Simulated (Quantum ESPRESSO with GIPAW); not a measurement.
# SnS2: telling polymorphs apart by 119Sn NMR

All values are calculated: GIPAW with PBEsol, plane-wave PAW files from pslibrary 1.0.0 recipes, without spin-orbit coupling and without the macroscopic shape term, which differs by a few ppm between crystals (Quantum ESPRESSO with GIPAW, a patched development version). 

Some cells are computed entries of the Materials Project and may be hypothetical forms.

2 structures of SnS2 from crystal databases, some of which may be hypothetical or stable only far from ambient conditions:

| form | space group | atoms in the primitive cell | its edges (Å) | geometry | Sn sites |
| --- | --- | --- | --- | --- | --- |
| A | Fd-3m | 12 | 7.38, 7.38, 7.38 | atoms relaxed | SnS6 (4 atoms) |
| B | P6_3mc | 6 | 3.68, 3.68, 12.34 | atoms relaxed | SnS6 (2 atoms) |

One of them gives these 119Sn lines:

| σ_iso (ppm) | relative area | span (ppm) |
| --- | --- | --- |
| 3098 | 1 | 42 |

Simulated spectrum: 119Sn static powder, 18.8 T (300.2 MHz), lines broadened by 3 ppm; the axis counts ppm from the isotropic position of the most shielded site, as −Δσ; rigid lattice, with dipolar and J couplings left out.

offset (ppm), intensity and a bar:
```
     27.5       0.00 
     25.4       0.00 
     23.2       0.01 
     21.1       0.01 
     19.1       0.02 #
     17.0       0.06 ##
     14.9       0.47 ##############
     12.9       1.00 ##############################
     10.8       0.71 #####################
      8.6       0.53 ################
      6.6       0.45 #############
      4.5       0.39 ############
      2.4       0.35 ###########
      0.2       0.33 ##########
     -1.7       0.30 #########
     -3.9       0.28 #########
     -6.0       0.27 ########
     -8.0       0.25 ########
    -10.1       0.24 #######
    -12.3       0.23 #######
    -14.2       0.22 #######
    -16.4       0.22 ######
    -18.5       0.21 ######
    -20.7       0.20 ######
    -22.6       0.19 ######
    -24.8       0.18 #####
    -26.9       0.13 ####
    -28.9       0.04 #
    -31.0       0.01 
    -33.2       0.00 
    -35.1       0.00 
    -37.3       0.00 
    -39.4       0.00 
    -41.4       0.00
```

Most prominent maxima (ppm: height): 12.9: 1.00.

**Question.** Which form is it?

Form A (Fd-3m). The calculated lines of all forms:

| form | σ_iso (ppm) | relative area | span (ppm) |
| --- | --- | --- | --- |
| A | 3098 | 1 | 42 |
| B | 3055 | 1 | 165 |

What tells it apart: from B, the span (42 against 165 ppm).

Measured cost of this study's runs, whether or not they are used above (PBEsol, SnS2, cutoff 55 Ry), all on 4 MPI ranks of Arm Neoverse V1, shared host:

| program | run | atoms | k-mesh | wall time |
| --- | --- | --- | --- | --- |
| Quantum ESPRESSO's pw.x | SCF | 6 | 14×14×4 | 2 min |
| Quantum ESPRESSO's gipaw.x | NMR shieldings | 6 | 14×14×4 | 35 min |
| Quantum ESPRESSO's pw.x | SCF | 12 | 7×7×7 | 2.8 min |
| Quantum ESPRESSO's gipaw.x | NMR shieldings | 12 | 7×7×7 | 61 min |

Each time is that of one step. Some steps read the files of earlier runs, which need not all be listed here.

[Logs are printed without paths, hosts, clocks, repeated set-up lines and the standing remarks that a program may print on its own settings, such as how far it seeks lower states.]

[Hosts, paths, dates, database ids (printed as entryN), source tags and the programs' standing remarks are cut or masked in the printed files.]

[This study's Quantum ESPRESSO runs used a patched development version (8.0dev).]
